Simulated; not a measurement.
# MgO (Periclase): band edges against volume, part 2 of 3

How do the gap and the masses of MgO (Periclase) follow its volume? The cell was relaxed beforehand at this level; its volume lies 0.7 % under that of the starting entry.

DFT r2SCAN, scalar-relativistic, plane waves, PAW; PAW set soft_1.

So far, gap on the ground-state mesh (eV): step 2 (tighter thresholds) 5.68; step 4 (band edges, V/V0 = 1) 5.68; step 6 (band edges, V/V0 = 0.98) 5.89; step 8 (band edges, V/V0 = 1.02) 5.48; step 10 (band edges, V/V0 = 0.96) 6.10.

The database entry behind the starting cell differs from later determinations by our own check (about 0.1 % long), so it need not match the best structure at ambient conditions.

### 11. Cell, V/V0 = 1.04

The cell differs from the one that the last finished run ended in (a 2.935 → 3.014 Å, b 2.935 → 3.014 Å, c 2.935 → 3.014 Å).

The input, input.yaml:

```yaml
crystal:
  lattice:
    - [0.0, 2.1314550689, 2.1314550689]
    - [2.1314550689, 0.0, 2.1314550689]
    - [2.1314550689, 2.1314550689, 0.0]
  atoms:
    - { symbol: Mg, position: [0.0, 0.0, 0.0] }
    - { symbol: O, position: [0.5, 0.5, 0.5] }
kpoints:
  mp_grid: { grid: [8, 8, 8] }
hamiltonian:
  xc: r2scan
  pseudopotentials: { kind: paw, paw: { folder: soft_1 } }
scf:
  occupations: { method: gaussian, width: 0.02 }
output:
  forces: true
  stress: true
  eigenvalues: true
basis:
  ecutwfc: 600.0
```

Run with:

```console
$ dft run input.yaml --threads 4 --pin off --max-ram 9216MiB --backend cpu --events-out ev --progress --plain --runs-dir out
```

Numbers of over 12 decimals in the logs are rounded to 6 here.

Log:

```text
[...]
Crystal: 2 atoms, lattice volume = 19.367 Å³
Basis set: ecut = 600 eV, 645 PW (Γ), exchange–correlation on 100×100×100 points (64 copies of the dense FFT grid, shifted against one another)
Bands: 12, of which v1, the nominal top of the filled ones, is band 8 counted from 1 (7 counted from 0)
Symmetry: 48 space group operations
[...]
k-points: 29 of 512
[...]
--- Band table (eV; the first three rows and the last of 29) ---
  k-point 0: bands = [... 4 lower, -10.8036, 7.2151, 7.2151, 7.2151, 12.5028, 23.8352, 23.8352, 23.8352]
  k-point 1: bands = [... 4 lower, -10.6482, 6.3104, 7.1161, 7.1161, 13.4001, 22.1810, 24.1930, 24.1930]
  k-point 2: bands = [... 4 lower, -10.2488, 4.6616, 6.8874, 6.8874, 14.8913, 20.6207, 24.6882, 24.6882]
  k-point 28: bands = [... 4 lower, -9.3504, 4.3844, 4.3844, 5.5149, 19.6693, 19.6693, 20.1828, 23.4393]
[key lines of the parts left out:]
SCF converged after 7 iterations
Free energy (F): -2498.311801 eV
Fermi energy:    9.858953 eV
P = ⅓ Tr σ = -6.0203 GPa (-60.203 kbar)
```

Wall time 0.4 s (4 threads of Intel Xeon 6975P-C (Granite Rapids), shared host); peak memory 0.39 GiB; 1.1 s of CPU time.

The pressure is -6.02 GPa.

The run ends at a pressure of -6.02 GPa.

### 12. Band edges, V/V0 = 1.04

input.yaml, the sections that differ from step 11:

```yaml
scf:
  occupations: { method: gaussian, width: 0.01 }
  n_extra_bands: 8
output:
  eigenvalues: true
  eigenstates:
    kpoints:
      - [0.0, 0.0, 0.0]
      - [0.0, 0.002713853, 0.002713853]
      - [0.002713853, 0.0, 0.002713853]
      - [0.002713853, 0.002713853, 0.0]
      - [0.001918984, 0.001918984, 0.003837968]
      - [-0.001918984, 0.001918984, 0.0]
      - [0.001918984, 0.003837968, 0.001918984]
      - [-0.001918984, 0.0, 0.001918984]
      [... 98 more points cut here ...]
checkpoint:
  read: start.run
  write: ck
  compress: false
  write_wavefunctions: false
  write_every: 100000
# crystal, kpoints, hamiltonian, basis: as in step 11
```

Log:

```text
[...]
Crystal: 2 atoms, lattice volume = 19.367 Å³
Basis set: ecut = 600 eV, 645 PW (Γ), exchange–correlation on 100×100×100 points (64 copies of the dense FFT grid, shifted against one another)
Bands: 16, of which v1, the nominal top of the filled ones, is band 8 counted from 1 (7 counted from 0)
Symmetry: 48 space group operations
[...]
k-points: 29 of 512
[...]
--- Band table (eV; the first three rows and the last of 29) ---
  k-point 0: bands = [... 4 lower, -10.8037, 7.2149, 7.2149, 7.2149, 12.5027, 23.8352, 23.8352, 23.8352, ... 4 higher]
  k-point 1: bands = [... 4 lower, -10.6483, 6.3102, 7.1160, 7.1160, 13.4000, 22.1810, 24.1929, 24.1929, ... 4 higher]
  k-point 2: bands = [... 4 lower, -10.2490, 4.6615, 6.8872, 6.8872, 14.8912, 20.6207, 24.6882, 24.6882, ... 4 higher]
  k-point 28: bands = [... 4 lower, -9.3506, 4.3843, 4.3843, 5.5148, 19.6692, 19.6692, 20.1827, 23.4392, ... 4 higher]
[key lines of the parts left out:]
SCF converged after 2 iterations
Free energy (F): -2498.311801 eV
Fermi energy:    9.858811 eV
```

Wall time 0.62 s (4 threads); peak memory 0.34 GiB.

Principal masses from central differences at 0.008 and 0.03 1/Å; none where several bands meet, where no mass tensor could be fitted or where the gap at the point is too small for a parabola. Band extrema:

| band | point | k1 | k2 | k3 | valleys in the zone | degeneracy | E - E_VBM (eV) | direct gap there (eV) | m1 (m_e) | m2 (m_e) | m3 (m_e) | DOS mass of one valley (m_e) | conductivity mass (m_e) | non-parabolicity (1/eV) |
| --- | --- | --- | --- | --- | --- | --- | --- | --- | --- | --- | --- | --- | --- | --- |
| conduction | Γ | 0 | 0 | 0 | 1 | 1 | 5.288 | 5.288 | 0.353 | 0.353 | 0.353 | 0.353 | 0.353 | - |
| valence | Γ | 0 | 0 | 0 | 1 | 3 | 0 | 5.288 | - | - | - | - | - | - |

The gap is 5.288 eV, -390 meV against the first member of the series.

### 13. Cell, V/V0 = 0.94

The cell differs from the one that the last finished run ended in (a 3.014 → 2.914 Å, b 3.014 → 2.914 Å, c 3.014 → 2.914 Å).

input.yaml, the sections that differ from step 12:

```yaml
crystal:
  lattice:
    - [0.0, 2.0608245543, 2.0608245543]
    - [2.0608245543, 0.0, 2.0608245543]
    - [2.0608245543, 2.0608245543, 0.0]
  atoms:
    - { symbol: Mg, position: [0.0, 0.0, 0.0] }
    - { symbol: O, position: [0.5, 0.5, 0.5] }
scf:
  occupations: { method: gaussian, width: 0.02 }
output:
  forces: true
  stress: true
  eigenvalues: true
# kpoints, hamiltonian, basis: as in step 12
# checkpoint: removed
```

Log:

```text
[...]
Crystal: 2 atoms, lattice volume = 17.505 Å³
Basis set: ecut = 600 eV, 561 PW (Γ), exchange–correlation on 96×96×96 points (64 copies of the dense FFT grid, shifted against one another)
Bands: 12, of which v1, the nominal top of the filled ones, is band 8 counted from 1 (7 counted from 0)
Symmetry: 48 space group operations
[...]
k-points: 29 of 512
[...]
--- Band table (eV; the first three rows and the last of 29) ---
  k-point 0: bands = [... 4 lower, -10.0759, 8.4660, 8.4660, 8.4660, 14.7980, 25.6823, 25.6823, 25.6823]
  k-point 1: bands = [... 4 lower, -9.8886, 7.5149, 8.3483, 8.3483, 15.6916, 23.9987, 26.0998, 26.0998]
  k-point 2: bands = [... 4 lower, -9.4028, 5.7095, 8.0771, 8.0771, 17.1325, 22.5558, 26.7949, 26.7949]
  k-point 28: bands = [... 4 lower, -8.3121, 5.3178, 5.3178, 6.5745, 21.6441, 21.6441, 22.7207, 26.1121]
[key lines of the parts left out:]
SCF converged after 7 iterations
Free energy (F): -2498.287629 eV
Fermi energy:    11.632036 eV
P = ⅓ Tr σ = 11.6719 GPa (116.719 kbar)
```

Elapsed: 0.41 s, on 4 threads; peak memory 0.39 GiB; 1.1 s of CPU time.

The pressure is 11.67 GPa.

The run ends at a pressure of 11.67 GPa.

### 14. Band edges, V/V0 = 0.94

input.yaml, the sections that differ from step 13:

```yaml
scf:
  occupations: { method: gaussian, width: 0.01 }
  n_extra_bands: 8
output:
  eigenvalues: true
  eigenstates:
    kpoints:
      - [0.0, 0.0, 0.0]
      - [0.0, 0.002623923, 0.002623923]
      - [0.002623923, 0.0, 0.002623923]
      - [0.002623923, 0.002623923, 0.0]
      - [0.001855394, 0.001855394, 0.003710788]
      - [-0.001855394, 0.001855394, 0.0]
      - [0.001855394, 0.003710788, 0.001855394]
      - [-0.001855394, 0.0, 0.001855394]
      [... 98 more points cut here ...]
checkpoint:
  read: start.run
  write: ck
  compress: false
  write_wavefunctions: false
  write_every: 100000
# crystal, kpoints, hamiltonian, basis: as in step 13
```

Log:

```text
[...]
Crystal: 2 atoms, lattice volume = 17.505 Å³
Basis set: ecut = 600 eV, 561 PW (Γ), exchange–correlation on 96×96×96 points (64 copies of the dense FFT grid, shifted against one another)
Bands: 16, of which v1, the nominal top of the filled ones, is band 8 counted from 1 (7 counted from 0)
Symmetry: 48 space group operations
[...]
k-points: 29 of 512
[...]
--- Band table (eV; the first three rows and the last of 29) ---
  k-point 0: bands = [... 4 lower, -10.0760, 8.4660, 8.4660, 8.4660, 14.7980, 25.6822, 25.6822, 25.6822, ... 4 higher]
  k-point 1: bands = [... 4 lower, -9.8886, 7.5149, 8.3483, 8.3483, 15.6916, 23.9987, 26.0998, 26.0998, ... 4 higher]
  k-point 2: bands = [... 4 lower, -9.4029, 5.7095, 8.0770, 8.0770, 17.1324, 22.5558, 26.7949, 26.7949, ... 4 higher]
  k-point 28: bands = [... 4 lower, -8.3121, 5.3177, 5.3177, 6.5744, 21.6441, 21.6441, 22.7207, 26.1120, ... 4 higher]
[key lines of the parts left out:]
SCF converged after 2 iterations
Free energy (F): -2498.287629 eV
Fermi energy:    11.631982 eV
```

It took 0.58 s on 4 threads; peak memory 0.36 GiB; 1.8 s of CPU time.

Principal masses from central differences at 0.008 and 0.03 1/Å; none where several bands meet, where no mass tensor could be fitted or where the gap at the point is too small for a parabola. Band extrema:

| band | point | k1 | k2 | k3 | valleys in the zone | degeneracy | E - E_VBM (eV) | direct gap there (eV) | m1 (m_e) | m2 (m_e) | m3 (m_e) | DOS mass of one valley (m_e) | conductivity mass (m_e) | non-parabolicity (1/eV) |
| --- | --- | --- | --- | --- | --- | --- | --- | --- | --- | --- | --- | --- | --- | --- |
| conduction | Γ | 0 | 0 | 0 | 1 | 1 | 6.332 | 6.332 | 0.384 | 0.384 | 0.384 | 0.384 | 0.384 | - |
| valence | Γ | 0 | 0 | 0 | 1 | 3 | 0 | 6.332 | - | - | - | - | - | - |

The gap is 6.332 eV, +654 meV against the first member of the series.

### 15. Cell, V/V0 = 1.06

The cell differs from the one that the last finished run ended in (a 2.914 → 3.034 Å, b 2.914 → 3.034 Å, c 2.914 → 3.034 Å).

input.yaml, the sections that differ from step 14:

```yaml
crystal:
  lattice:
    - [0.0, 2.1450315819, 2.1450315819]
    - [2.1450315819, 0.0, 2.1450315819]
    - [2.1450315819, 2.1450315819, 0.0]
  atoms:
    - { symbol: Mg, position: [0.0, 0.0, 0.0] }
    - { symbol: O, position: [0.5, 0.5, 0.5] }
scf:
  occupations: { method: gaussian, width: 0.02 }
output:
  forces: true
  stress: true
  eigenvalues: true
# kpoints, hamiltonian, basis: as in step 14
# checkpoint: removed
```

Log:

```text
[...]
Crystal: 2 atoms, lattice volume = 19.739 Å³
Basis set: ecut = 600 eV, 645 PW (Γ), exchange–correlation on 100×100×100 points (64 copies of the dense FFT grid, shifted against one another)
Bands: 12, of which v1, the nominal top of the filled ones, is band 8 counted from 1 (7 counted from 0)
Symmetry: 48 space group operations
[...]
k-points: 29 of 512
[...]
--- Band table (eV; the first three rows and the last of 29) ---
  k-point 0: bands = [... 4 lower, -10.9331, 6.9942, 6.9942, 6.9942, 12.0995, 23.5011, 23.5011, 23.5011]
  k-point 1: bands = [... 4 lower, -10.7833, 6.0977, 6.8985, 6.8985, 12.9970, 21.8521, 23.8477, 23.8477]
  k-point 2: bands = [... 4 lower, -10.3988, 4.4773, 6.6770, 6.6770, 14.4937, 20.2726, 24.3056, 24.3056]
  k-point 28: bands = [... 4 lower, -9.5339, 4.2205, 4.2205, 5.3278, 19.3132, 19.3132, 19.7291, 22.9625]
[key lines of the parts left out:]
SCF converged after 8 iterations
Free energy (F): -2498.294760 eV
Fermi energy:    9.546897 eV
P = ⅓ Tr σ = -8.6060 GPa (-86.060 kbar)
```

Elapsed: 0.43 s, on 4 threads; peak memory 0.4 GiB; 1.2 s of CPU time.

The pressure is -8.61 GPa.

The run ends at a pressure of -8.61 GPa.

### 16. Band edges, V/V0 = 1.06

input.yaml, the sections that differ from step 15:

```yaml
scf:
  occupations: { method: gaussian, width: 0.01 }
  n_extra_bands: 8
output:
  eigenvalues: true
  eigenstates:
    kpoints:
      - [0.0, 0.0, 0.0]
      - [0.0, 0.002731139, 0.002731139]
      - [0.002731139, 0.0, 0.002731139]
      - [0.002731139, 0.002731139, 0.0]
      - [0.001931207, 0.001931207, 0.003862414]
      - [-0.001931207, 0.001931207, 0.0]
      - [0.001931207, 0.003862414, 0.001931207]
      - [-0.001931207, 0.0, 0.001931207]
      [... 98 more points cut here ...]
checkpoint:
  read: start.run
  write: ck
  compress: false
  write_wavefunctions: false
  write_every: 100000
# crystal, kpoints, hamiltonian, basis: as in step 15
```

Log:

```text
[...]
Crystal: 2 atoms, lattice volume = 19.739 Å³
Basis set: ecut = 600 eV, 645 PW (Γ), exchange–correlation on 100×100×100 points (64 copies of the dense FFT grid, shifted against one another)
Bands: 16, of which v1, the nominal top of the filled ones, is band 8 counted from 1 (7 counted from 0)
Symmetry: 48 space group operations
[...]
k-points: 29 of 512
[...]
--- Band table (eV; the first three rows and the last of 29) ---
  k-point 0: bands = [... 4 lower, -10.9331, 6.9942, 6.9942, 6.9942, 12.0995, 23.5011, 23.5011, 23.5011, ... 4 higher]
  k-point 1: bands = [... 4 lower, -10.7833, 6.0977, 6.8985, 6.8985, 12.9970, 21.8521, 23.8477, 23.8477, ... 4 higher]
  k-point 2: bands = [... 4 lower, -10.3988, 4.4773, 6.6770, 6.6770, 14.4937, 20.2726, 24.3056, 24.3056, ... 4 higher]
  k-point 28: bands = [... 4 lower, -9.5339, 4.2205, 4.2205, 5.3278, 19.3132, 19.3132, 19.7291, 22.9625, ... 4 higher]
[key lines of the parts left out:]
SCF converged after 2 iterations
Free energy (F): -2498.294760 eV
Fermi energy:    9.546873 eV
```

The job ended after 0.62 s (4 threads; peak memory 0.35 GiB).

Principal masses from central differences at 0.008 and 0.03 1/Å; none where several bands meet, where no mass tensor could be fitted or where the gap at the point is too small for a parabola. Band extrema:

| band | point | k1 | k2 | k3 | valleys in the zone | degeneracy | E - E_VBM (eV) | direct gap there (eV) | m1 (m_e) | m2 (m_e) | m3 (m_e) | DOS mass of one valley (m_e) | conductivity mass (m_e) | non-parabolicity (1/eV) |
| --- | --- | --- | --- | --- | --- | --- | --- | --- | --- | --- | --- | --- | --- | --- |
| conduction | Γ | 0 | 0 | 0 | 1 | 1 | 5.105 | 5.105 | 0.347 | 0.347 | 0.347 | 0.347 | 0.347 | - |
| valence | Γ | 0 | 0 | 0 | 1 | 3 | 0 | 5.105 | - | - | - | - | - | - |

The gap is 5.105 eV, -572 meV against the first member of the series.

### 17. Cell, V/V0 = 0.91

The cell differs from the one that the last finished run ended in (a 3.034 → 2.883 Å, b 3.034 → 2.883 Å, c 3.034 → 2.883 Å).

input.yaml, the sections that differ from step 16:

```yaml
crystal:
  lattice:
    - [0.0, 2.038663433, 2.038663433]
    - [2.038663433, 0.0, 2.038663433]
    - [2.038663433, 2.038663433, 0.0]
  atoms:
    - { symbol: Mg, position: [0.0, 0.0, 0.0] }
    - { symbol: O, position: [0.5, 0.5, 0.5] }
scf:
  occupations: { method: gaussian, width: 0.02 }
output:
  forces: true
  stress: true
  eigenvalues: true
# kpoints, hamiltonian, basis: as in step 16
# checkpoint: removed
```

Log:

```text
[...]
Crystal: 2 atoms, lattice volume = 16.946 Å³
Basis set: ecut = 600 eV, 537 PW (Γ), exchange–correlation on 96×96×96 points (64 copies of the dense FFT grid, shifted against one another)
Bands: 12, of which v1, the nominal top of the filled ones, is band 8 counted from 1 (7 counted from 0)
Symmetry: 48 space group operations
[...]
k-points: 29 of 512
[...]
--- Band table (eV; the first three rows and the last of 29) ---
  k-point 0: bands = [... 4 lower, -9.8268, 8.8973, 8.8973, 8.8973, 15.5924, 26.3021, 26.3021, 26.3021]
  k-point 1: bands = [... 4 lower, -9.6281, 7.9302, 8.7728, 8.7728, 16.4839, 24.6087, 26.7391, 26.7391]
  k-point 2: bands = [... 4 lower, -9.1119, 6.0721, 8.4864, 8.4864, 17.8995, 23.2105, 27.4990, 27.4990]
  k-point 28: bands = [... 4 lower, -7.9541, 5.6417, 5.6417, 6.9399, 22.3096, 22.3096, 23.5834, 27.0235]
[key lines of the parts left out:]
SCF converged after 7 iterations
Free energy (F): -2498.234476 eV
Fermi energy:    12.244906 eV
P = ⅓ Tr σ = 19.0036 GPa (190.036 kbar)
```

It took 0.37 s on 4 threads; peak memory 0.39 GiB.

The pressure is 19.00 GPa.

The run ends at a pressure of 19.00 GPa.

### 18. Band edges, V/V0 = 0.91

input.yaml, the sections that differ from step 17:

```yaml
scf:
  occupations: { method: gaussian, width: 0.01 }
  n_extra_bands: 8
output:
  eigenvalues: true
  eigenstates:
    kpoints:
      - [0.0, 0.0, 0.0]
      - [0.0, 0.002595707, 0.002595707]
      - [0.002595707, 0.0, 0.002595707]
      - [0.002595707, 0.002595707, 0.0]
      - [0.001835442, 0.001835442, 0.003670884]
      - [-0.001835442, 0.001835442, 0.0]
      - [0.001835442, 0.003670884, 0.001835442]
      - [-0.001835442, 0.0, 0.001835442]
      [... 98 more points cut here ...]
checkpoint:
  read: start.run
  write: ck
  compress: false
  write_wavefunctions: false
  write_every: 100000
# crystal, kpoints, hamiltonian, basis: as in step 17
```

Log:

```text
[...]
Crystal: 2 atoms, lattice volume = 16.946 Å³
Basis set: ecut = 600 eV, 537 PW (Γ), exchange–correlation on 96×96×96 points (64 copies of the dense FFT grid, shifted against one another)
Bands: 16, of which v1, the nominal top of the filled ones, is band 8 counted from 1 (7 counted from 0)
Symmetry: 48 space group operations
[...]
k-points: 29 of 512
[...]
--- Band table (eV; the first three rows and the last of 29) ---
  k-point 0: bands = [... 4 lower, -9.8268, 8.8973, 8.8973, 8.8973, 15.5924, 26.3021, 26.3021, 26.3021, ... 4 higher]
  k-point 1: bands = [... 4 lower, -9.6282, 7.9301, 8.7728, 8.7728, 16.4838, 24.6087, 26.7391, 26.7391, ... 4 higher]
  k-point 2: bands = [... 4 lower, -9.1119, 6.0721, 8.4864, 8.4864, 17.8995, 23.2104, 27.4990, 27.4990, ... 4 higher]
  k-point 28: bands = [... 4 lower, -7.9542, 5.6417, 5.6417, 6.9398, 22.3096, 22.3096, 23.5834, 27.0235, ... 4 higher]
[key lines of the parts left out:]
SCF converged after 2 iterations
Free energy (F): -2498.234476 eV
Fermi energy:    12.244847 eV
```

The job ended after 0.57 s (4 threads; peak memory 0.37 GiB; 1.7 s of CPU time).

Principal masses from central differences at 0.008 and 0.03 1/Å; none where several bands meet, where no mass tensor could be fitted or where the gap at the point is too small for a parabola. Band extrema:

| band | point | k1 | k2 | k3 | valleys in the zone | degeneracy | E - E_VBM (eV) | direct gap there (eV) | m1 (m_e) | m2 (m_e) | m3 (m_e) | DOS mass of one valley (m_e) | conductivity mass (m_e) | non-parabolicity (1/eV) |
| --- | --- | --- | --- | --- | --- | --- | --- | --- | --- | --- | --- | --- | --- | --- |
| conduction | Γ | 0 | 0 | 0 | 1 | 1 | 6.695 | 6.695 | 0.394 | 0.394 | 0.394 | 0.394 | 0.394 | - |
| valence | Γ | 0 | 0 | 0 | 1 | 3 | 0 | 6.695 | - | - | - | - | - | - |

The gap is 6.695 eV, +1018 meV against the first member of the series.

(Part 2 of 3 ends here.)

[Launcher and loader lines and one remark on files are left out of these logs.]

[Logs are printed without paths, hosts, clocks, repeated set-up lines and the standing remarks that a program may print on its own settings, such as how far it seeks lower states.]

[Hosts, paths, dates, database ids (printed as entryN), source tags and the programs' standing remarks are cut or masked in the printed files.]
